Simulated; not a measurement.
# Calculated records

Some values are withheld and marked by numbers in brackets.

```cif
data_sic
_symmetry_space_group_name_H-M 'P6_3mc'
_symmetry_Int_Tables_number 186
_cell_length_a 3.0565
_cell_length_b 3.0565
_cell_length_c 5.0159
_cell_angle_alpha 90.000
_cell_angle_beta 90.000
_cell_angle_gamma 120.000
_cell_volume 40.58
loop_
_atom_site_label
_atom_site_type_symbol
_atom_site_symmetry_multiplicity
_atom_site_Wyckoff_symbol
_atom_site_fract_x
_atom_site_fract_y
_atom_site_fract_z
_atom_site_occupancy
Si1 Si 2 b 0.33333 0.66667 0.00459 1
C1 C 2 b 0.33333 0.66667 0.38041 1
_calc_subject 'SiC (Moissanite, P6_3mc): from the cell to its phonons'
_calc_method 'DFT LDA, scalar-relativistic, plane waves, PAW; PAW set soft_1'
_calc_program 'unnamed code'
_calc_settings_of_one_run 'cutoff 420 eV, 9×9×6 k-mesh, 3×3×2 q-mesh, fixed occupations, PAW set soft 1'
_calc_cost '6 runs, 1.7 min in all on 8 threads of Arm Neoverse V1, shared host (the runs of this entry)'
_calc_notes 'The program’s warnings: phonon interpolation lacks quadrupole term. The program warns that the interpolation holds no quadrupole term, so branches close to Γ can be off in this crystal. The PAW files were made for PBE and serve the other functionals too. These are harmonic frequencies at zero temperature: anharmonic shifts, linewidths and thermal expansion are left out.'
_calc_space_group_after_relaxation_within_0p01_a 'P6_3mc'
_calc_volume_per_atom '10.1 Å³'
_calc_gap_on_the_k_mesh '2.13 eV'
_calc_highest_optical_mode_at_the_zone_centre_no_lo_to_term '[1]'
_calc_top_of_the_zone_centre_spectrum_with_the_field '973 cm⁻¹'
_calc_lowest_optical_zone_centre_mode '258 cm⁻¹'
_calc_mean_high_frequency_dielectric_constant '7.01'
_calc_mean_static_dielectric_constant '10.5'
_calc_largest_born_charge_third_of_the_trace '2.76 e'
_calc_lowest_mode_on_the_q_mesh_acoustic_modes_at_gamma_apart '194 cm⁻¹'
_calc_highest_frequency_on_the_path_or_at_a_solved_wavevector '972 cm⁻¹'
_calc_imaginary_modes_on_the_3x3x2_q_mesh 'none'
```

Q: Give the missing entries.

[1] highest optical mode at the zone centre (no LO-TO term) (SiC (Moissanite, P6_3mc)): 841 cm⁻¹. Without the field, the optical modes at Γ span 258 to 841 cm⁻¹.

[Logs are printed without paths, hosts, clocks, repeated set-up lines and the standing remarks that a program may print on its own settings, such as how far it seeks lower states.]

[Hosts, paths, dates, database ids (printed as entryN), source tags and the programs' standing remarks are cut or masked in the printed files.]
